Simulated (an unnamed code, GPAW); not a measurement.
# Accuracy in the optics of BaCoS3 (model structure)

Settings are changed, step by step, from a base run on BaCoS3 (model structure). The structure is a model built here, which may or may not match a known phase. It was built so: All O replaced by S and Sr replaced by Ba in the Pm-3m structure of SrCoO3. The cell is first relaxed with the unnamed code.

Calculated with GPAW 26.7.0; DFT, RPBE, plane-wave PAW (GPAW data sets), scalar-relativistic, RPA, optical limit.

## Step 1: The structure

It takes space group Pm-3m (No. 221, cubic). Conventional cell: a = 4.739 Å, b = 4.739 Å, c = 4.739 Å, α = 90.00°, β = 90.00°, γ = 90.00°. Nearest to Ba lie 12 S at 3.35 Å. Co has 6 S at 2.37 Å nearest. Nearest to S lie 2 Co at 2.37 Å and 4 Ba at 3.35 Å. All O replaced by S and Sr replaced by Ba in the Pm-3m structure of SrCoO3. Farther neighbours and most contacts between anions are not listed.

## Step 2: Relaxation

Spectra hang on bond lengths, so the cell is first brought to its minimum.

This step: DFT, RPBE, plane-wave PAW, default files, scalar-relativistic, relaxation (unnamed code).

File input.yaml:

```yaml
crystal:
  lattice:
    - [4.7385404, 0.0, 0.0]
    - [0.0, 4.7385404, 0.0]
    - [0.0, 0.0, 4.7385404]
  atoms:
    - { symbol: Ba, position: [0.0, 0.0, 0.0] }
    - { symbol: Co, position: [0.5, 0.5, 0.5], spin: 2.0 }
    - { symbol: S, position: [0.5, 0.0, 0.5] }
    - { symbol: S, position: [0.0, 0.5, 0.5] }
    - { symbol: S, position: [0.5, 0.5, 0.0] }
magnetization:
  spin_polarized: true
kpoints:
  mp_grid: { grid: [5, 5, 5] }
scf:
  occupations: { method: fermi_dirac, width: 0.05 }
hamiltonian:
  xc: rpbe
output:
  forces: true
  stress: true
relax:
  f_tol: 0.02
  max_steps: 50
  cell: {}
```

Started as:

```console
dft run input.yaml --threads 1 --pin off --max-ram 4096MiB --backend cpu --events-out ev --progress --plain --runs-dir out
```

Numbers of over 12 decimals in the logs are rounded to 6 here.

Log:

```text
Engine: dft, aarch64-unknown-linux-gnu
Pseudopotentials: kind: paw
Pseudopotential: Ba, paw, valence charge 10, recommended cutoff 420 eV (normal), Ba.paw
Pseudopotential: Co, paw, valence charge 17, recommended cutoff 420 eV (normal), Co.paw
Pseudopotential: S, paw, valence charge 6, recommended cutoff 420 eV (normal), S.paw
Functional definition: RPBE
[...]
cell:  # Å, volume = 106.3047 Å³
    - [4.737154, 0, 0]
    - [0, 4.737154, 0]
    - [0, 0, 4.737154]
  atoms:
    - { symbol: Ba, position: [0, 0, 0] }
    - { symbol: Co, position: [0.5, 0.5, 0.5] }
    - { symbol: S, position: [0.5, 0, 0.5] }
    - { symbol: S, position: [0, 0.5, 0.5] }
    - { symbol: S, position: [0.5, 0.5, 0] }
[key lines of the parts left out:]
SCF converged after 6 iterations
Magnetization: 2.1672 μB (23.5836 up, 21.4164 down)
Free energy (F): -13810.435556 eV
Fermi energy:    8.480236 eV
P = ⅓ Tr σ = -0.0212 GPa (-0.212 kbar)
```

Elapsed: 18 s, on 1 thread of Arm Neoverse V1, shared host; peak memory 0.4 GiB.

Little changed from the start: no atom moved by 0.005 Å and no cell edge by 0.1 %.

## Step 3: Ground state

First the ground state: is it a metal or has it a gap?

This step: DFT, RPBE, plane-wave PAW (GPAW data sets), scalar-relativistic, ground state (GPAW 26.7.0).

File gs.py:

```python
from ase import Atoms
from ase.dft.bandgap import bandgap
from gpaw import GPAW, PW, FermiDirac

atoms = Atoms(['Ba', 'Co', 'S', 'S', 'S'],
              cell=[[4.73715376, 0.00000000, 0.00000000],
                    [0.00000000, 4.73715376, 0.00000000],
                    [0.00000000, 0.00000000, 4.73715376]],
              scaled_positions=[[0.00000000, 0.00000000, 0.00000000],
                                [0.50000000, 0.50000000, 0.50000000],
                                [0.50000000, 1.00000000, 0.50000000],
                                [1.00000000, 0.50000000, 0.50000000],
                                [0.50000000, 0.50000000, 0.00000000]],
              pbc=[True, True, True])
atoms.set_initial_magnetic_moments([0.0, 2.0, 0.0, 0.0, 0.0])
atoms.calc = GPAW(mode=PW(500), xc='RPBE', kpts={'size': (5, 5, 5), 'gamma': True},
                  occupations=FermiDirac(0.05), maxiter=150, txt='gs.txt')
print('energy (eV)', atoms.get_potential_energy())
print('Fermi level (eV)', atoms.calc.get_fermi_level())
print('valence electrons', atoms.calc.get_number_of_electrons())
print('gap (eV)', bandgap(atoms.calc, output=None)[0])
print('direct gap (eV)', bandgap(atoms.calc, direct=True, output=None)[0])
print('moments', atoms.get_magnetic_moments().round(3).tolist())
atoms.calc.write('gs.gpw')
```

Started as:

```console
OMP_NUM_THREADS=1 python gs.py
```

Log:

```text
__  _  _
 | _ |_)|_||  |
 |__||  | ||/\| - 26.7.0

Versions:
  Python: 3.12.14
  ASE:    3.29.0
  Numpy:  2.5.5
  Scipy:  1.18.1
  Libxc:  7.0.0

Input parameters:
  mode=PW(ecut=500.0),
  kpts=MonkhorstPack(size=(5, 5, 5), gamma=True),
  maxiter=150,
  occupations=Occupations(name='fermi-dirac', width=0.05, fixmagmom=False),
  xc=XC(name='RPBE')

Diagonalizing LCAO Hamiltonian
Converting LCAO to pw mode
[...]
|         13 |         5.158 |     1.000 |         5.835 |     1.000 |
[...]
|         24 |        10.993 |     0.000 |        11.148 |     0.000 |
|         25 |        12.469 |     0.000 |        11.149 |     0.000 |

No gap
No difference between direct/indirect transitions

--- standard output ---
energy (eV) -24.228356
Fermi level (eV) 6.814414
valence electrons 37.0
gap (eV) 0.0
direct gap (eV) 0.0
moments [0.009, 1.264, 0.162, 0.162, 0.162]
[key lines of the parts left out:]
Converged in 16 steps
Free energy:     -24.255913
dipole moment: (-13.438277, -13.438277, -43.881931)  # |e|*Ang
```

Read-outs, printed or worked out from the files:

| Property | Result |
| --- | --- |
| energy | -24.23 eV |
| Fermi energy | 6.814 eV |
| electrons | 37 |
| site moments | 0.009, 1.264, 0.162, 0.162, 0.162 μB |

There are states at the Fermi level within the smearing, so the occupations stay smeared and the carriers get a Drude term.

## Step 4: Bands for the response

The response needs many more empty bands than the density does.

This step: DFT, RPBE, plane-wave PAW (GPAW data sets), scalar-relativistic, bands at fixed density (GPAW 26.7.0).

File nscf.py:

```python
from ase.dft.bandgap import bandgap
from gpaw import GPAW, FermiDirac

calc = GPAW('gs.gpw').fixed_density(kpts={'size': (8, 8, 8), 'gamma': True}, nbands=61, convergence={'bands': 55},
                                    occupations=FermiDirac(0.05), txt='nscf.txt')
print('gap (eV)', bandgap(calc, output=None)[0])
print('direct gap (eV)', bandgap(calc, direct=True, output=None)[0])
print('top band over the Fermi level (eV)', min(calc.get_eigenvalues(kpt=k)[54] for k in range(len(calc.get_ibz_k_points()))) - calc.get_fermi_level())
calc.write('full.gpw', mode='all')
```

Started as:

```console
OMP_NUM_THREADS=1 python nscf.py
```

Log:

```text
Diagonalizing LCAO Hamiltonian
Converting LCAO to pw mode
convergence criteria:
- Maximum integral of absolute [eigenst]ate change: 4e-08 eV^2 / valence electron
maximum number of iterations: 150

SCF iterations
|iter     |      energy | eigst |  dens |  magmom |
|iter:   1||             | +3.41 |       |  +2.1604|
|iter:   2||             | +2.19 |       |  +2.1604|
|iter:   3||             | +1.21 |       |  +2.1604|
[...]
|iter:  17||             | -7.14 |       |  +2.1604|
|iter:  18||             | -7.34 |       |  +2.1604|
|iter:  19||             | -7.52c|       |  +2.1604|
SCF steps: 19
  __  _  _
 | _ |_)|_||  |
 |__||  | ||/\| - 26.7.0

Versions:
  Python: 3.12.14
  ASE:    3.29.0
  Numpy:  2.5.5
  Scipy:  1.18.1
  Libxc:  7.0.0

Input parameters:
  mode=PW(ecut=500.0),
  convergence={'bands': 55},
  gpts=array([25, 25, 25]),
  kpts=MonkhorstPack(size=(8, 8, 8), gamma=True),
  maxiter=150,
  nbands=61,
  occupations=Occupations(name='fermi-dirac', width=0.05, fixmagmom=False),
  parallel={},
  xc=XC(name='RPBE')

--- standard output ---
gap (eV) 0.0
direct gap (eV) 0.0
top band over the Fermi level (eV) 17.886407
```

## Step 5: Dielectric function, RPA

Transitions between filled and empty bands, summed over the zone, give the optical response, so mesh, band count and broadening shape it.

The induced potential is part of this response.

This step: DFT, RPBE, plane-wave PAW (GPAW data sets), scalar-relativistic, RPA, optical limit (GPAW 26.7.0).

File df.py:

```python
from gpaw.response.df import DielectricFunction

df = DielectricFunction('full.gpw', frequencies={'type': 'nonlinear', 'domega0': 0.03, 'omega2': 8},
                        ecut=30,
                        eta=0.15,
                        nbands=55,
                        rate=0.03,
                        txt='df.txt')
for direction in ['x']:
    df.get_dielectric_function(xc='RPA', direction=direction, filename=f'df_{direction}.csv')
```

Started as:

```console
OMP_NUM_THREADS=1 python df.py
```

Log:

```text
Using integrator: PointIntegrator
NonLinearFrequencyDescriptor(from 0.000 to 49.845 eV, 465 points)
Nonperiodic BCs:  [False False False]
Using integrator: PointIntegrator
NonLinearFrequencyDescriptor(from 0.000 to 49.845 eV, 465 points)
Nonperiodic BCs:  [False False False]
Using integrator: PointIntegrator

Calculating chi0 body with:
    Ground state adapter containing:
    Number of spins: 2
    Number of kpoints: 512
    Number of irreducible kpoints: 35
    Number of completely occupied states: 13
    Number of partially occupied states: 21

[...]
Integral kind: spectral function wings

Calculating drude chi0 with:
    Number of frequency points:465
    Plasma frequency decay rate: 0.03 eV

    Ground state adapter containing:
    Number of spins: 2
    Number of kpoints: 512
    Number of irreducible kpoints: 35
    Number of completely occupied states: 13
    Number of partially occupied states: 21

Symmetries of q_c:
    Direct symmetries (Uq -> q): 48
    Indirect symmetries (TUq -> q): 0
In total 48 allowed symmetries.

35 groups of equivalent kpoints. 93.1640625% reduction.

Integral kind: intraband
Plasma frequency:
[[3.62+0.j 0.  -0.j 0.  +0.j]
 [0.  -0.j 3.62+0.j 0.  +0.j]
 [0.  +0.j 0.  +0.j 3.62+0.j]]
```

Sum at mesh points, not converged in k. Table of Im ε, E ∥ x by photon energy; read off at these points:

```
photon energy (eV)  Im ε, E ∥ x
              0.50         54.8
              1.00         16.8
              1.50         8.14
              2.00         5.77
              2.50         3.52
              3.00         2.24
              3.50         1.92
              4.00         2.02
              4.50         2.65
              5.00         3.91
              5.50         5.26
              6.00         4.46
              6.50         3.94
              7.00         3.84
              7.50         3.33
              8.00         3.23
              8.50         3.60
              8.70         3.69
              9.00         3.43
              9.50         3.41
             10.00         3.06
             10.50         2.64
             11.00         2.26
             11.50         2.18
             12.00         1.93
             12.50         1.43
             13.00         1.23
             13.50         1.13
             14.00         1.18
             14.50         1.26
             15.00         1.31
             15.50         1.29
             16.00         1.44
             16.23         1.49
             16.50         1.43
             17.00         1.31
             17.50         1.19
```

## Step 6: Carrier damping, 0.01 eV

The Drude term's damping is changed.

df.py: that of step 5 with these lines changed.

```diff
@@ -6,3 +6,3 @@
                         nbands=55,
-                        rate=0.03,
+                        rate=0.01,
                         txt='df.txt')
```

Started as:

```console
OMP_NUM_THREADS=1 python df.py
```

Log:

```text
Using integrator: PointIntegrator
NonLinearFrequencyDescriptor(from 0.000 to 49.845 eV, 465 points)
Nonperiodic BCs:  [False False False]
Using integrator: PointIntegrator
NonLinearFrequencyDescriptor(from 0.000 to 49.845 eV, 465 points)
Nonperiodic BCs:  [False False False]
Using integrator: PointIntegrator

Calculating chi0 body with:
    Ground state adapter containing:
    Number of spins: 2
    Number of kpoints: 512
    Number of irreducible kpoints: 35
    Number of completely occupied states: 13
    Number of partially occupied states: 21

[...]
Integral kind: spectral function wings

Calculating drude chi0 with:
    Number of frequency points:465
    Plasma frequency decay rate: 0.01 eV

    Ground state adapter containing:
    Number of spins: 2
    Number of kpoints: 512
    Number of irreducible kpoints: 35
    Number of completely occupied states: 13
    Number of partially occupied states: 21

Symmetries of q_c:
    Direct symmetries (Uq -> q): 48
    Indirect symmetries (TUq -> q): 0
In total 48 allowed symmetries.

35 groups of equivalent kpoints. 93.1640625% reduction.

Integral kind: intraband
Plasma frequency:
[[3.62+0.j 0.  -0.j 0.  +0.j]
 [0.  -0.j 3.62+0.j 0.  +0.j]
 [0.  +0.j 0.  +0.j 3.62+0.j]]
```

The runs together. The Im ε by photon energy; read off at these points:

```
photon energy (eV)  base run  carrier damping, 0.01 eV
              0.50      54.8                      50.6
              1.00      16.8                      16.2
              1.50      8.14                      7.98
              2.00      5.77                      5.71
              2.50      3.52                      3.49
              3.00      2.24                      2.23
              3.50      1.92                      1.90
              4.00      2.02                      2.01
              4.50      2.65                      2.64
              5.00      3.91                      3.90
              5.50      5.26                      5.26
              6.00      4.46                      4.46
              6.50      3.94                      3.94
              7.00      3.84                      3.84
              7.50      3.33                      3.33
              8.00      3.23                      3.23
              8.50      3.60                      3.60
              8.70      3.69                      3.69
              9.00      3.43                      3.43
              9.50      3.41                      3.41
             10.00      3.06                      3.06
             10.50      2.64                      2.64
             11.00      2.26                      2.26
             11.50      2.18                      2.18
             12.00      1.93                      1.93
             12.50      1.43                      1.43
             13.00      1.23                      1.23
             13.50      1.13                      1.13
             14.00      1.18                      1.18
             14.50      1.26                      1.26
             15.00      1.31                      1.31
             15.50      1.29                      1.29
             16.00      1.44                      1.44
             16.23      1.49                      1.49
             16.50      1.43                      1.43
             17.00      1.31                      1.31
             17.50      1.19                      1.19
```

## Step 7: Tetrahedron sum

Tetrahedron integration interpolates energies linearly between mesh points.

df.py: that of step 6 with these lines changed.

```diff
@@ -6,3 +6,4 @@
                         nbands=55,
-                        rate=0.01,
+                        integrationmode='tetrahedron integration',
+                        rate=0.03,
                         txt='df.txt')
```

Started as:

```console
OMP_NUM_THREADS=1 python df.py
```

Log:

```text
Using integrator: TetrahedronIntegrator
NonLinearFrequencyDescriptor(from 0.000 to 49.845 eV, 465 points)
Nonperiodic BCs:  [False False False]
Using integrator: TetrahedronIntegrator
NonLinearFrequencyDescriptor(from 0.000 to 49.845 eV, 465 points)
Nonperiodic BCs:  [False False False]
Using integrator: TetrahedronIntegrator

Calculating chi0 body with:
    Ground state adapter containing:
    Number of spins: 2
    Number of kpoints: 512
    Number of irreducible kpoints: 35
    Number of completely occupied states: 13
    Number of partially occupied states: 21

[...]
In total 48 allowed symmetries.

35 groups of equivalent kpoints. 93.1640625% reduction.

Calculating drude chi0 with:
    Number of frequency points:465
    Plasma frequency decay rate: 0.03 eV

    Ground state adapter containing:
    Number of spins: 2
    Number of kpoints: 512
    Number of irreducible kpoints: 35
    Number of completely occupied states: 13
    Number of partially occupied states: 21

Symmetries of q_c:
    Direct symmetries (Uq -> q): 48
    Indirect symmetries (TUq -> q): 0
In total 48 allowed symmetries.

35 groups of equivalent kpoints. 93.1640625% reduction.

Plasma frequency:
[[3.77+0.j 0.  -0.j 0.  +0.j]
 [0.  +0.j 3.77+0.j 0.  +0.j]
 [0.  +0.j 0.  +0.j 3.77+0.j]]
```

The tetrahedron sum gives smoother curves; where it departs from the point sum, at least one of the two isn't converged on this mesh.

The runs together. Table of Im ε by photon energy; read off at these points:

```
photon energy (eV)  base run  tetrahedron sum
              0.50      54.8             82.4
              1.00      16.8             24.4
              1.50      8.14             10.1
              2.00      5.77             6.25
              2.50      3.52             3.98
              3.00      2.24             2.31
              3.50      1.92             2.04
              4.00      2.02             1.96
              4.50      2.65             2.68
              5.00      3.91             3.83
              5.50      5.26             5.44
              6.00      4.46             4.74
              6.50      3.94             4.30
              7.00      3.84             3.69
              7.50      3.33             3.21
              8.00      3.23             3.38
              8.50      3.60             3.52
              8.70      3.69             3.65
              9.00      3.43             3.55
              9.50      3.41             3.40
             10.00      3.06             3.14
             10.50      2.64             2.60
             11.00      2.26             2.28
             11.50      2.18             2.13
             12.00      1.93             1.91
             12.50      1.43             1.44
             13.00      1.23             1.24
             13.50      1.13             1.10
             14.00      1.18             1.21
             14.50      1.26             1.25
             15.00      1.31             1.29
             15.50      1.29             1.33
             16.00      1.44             1.43
             16.23      1.49             1.44
             16.50      1.43             1.41
             17.00      1.31             1.30
             17.50      1.19             1.19
```

## Step 8: Results

In words: The carriers' damping of 0.03 eV is typed, not computed; it shapes the response at the lowest energies. Spin-orbit coupling is left out although heavy atoms are present. The magnetic state comes from one start and need not be the lowest. The curves end at 18 eV, about where the summed bands run out. In this version of GPAW the matrix elements of the optical limit are incomplete, which can lower ε − 1 by up to a tenth where first-row anions or d states rule, and shift it by more in d metals. GPAW's carrier term has the form −ωp²/(ω + i·rate)², which damps like twice the rate and fails at low energy, so the curves leave the lowest energies out. In the base run the sum runs over mesh points 0.17 Å⁻¹ apart with no interpolation, so peaks are partly noise of the mesh, and the Drude plasma energy, a sum over the Fermi surface, isn't converged.

[Machine, clock and banner lines and Python warnings are left out of the logs.]

[Logs are printed without paths, hosts, clocks, repeated set-up lines and the standing remarks that a program may print on its own settings, such as how far it seeks lower states.]

[Hosts, paths, dates, database ids (printed as entryN), source tags and the programs' standing remarks are cut or masked in the printed files.]
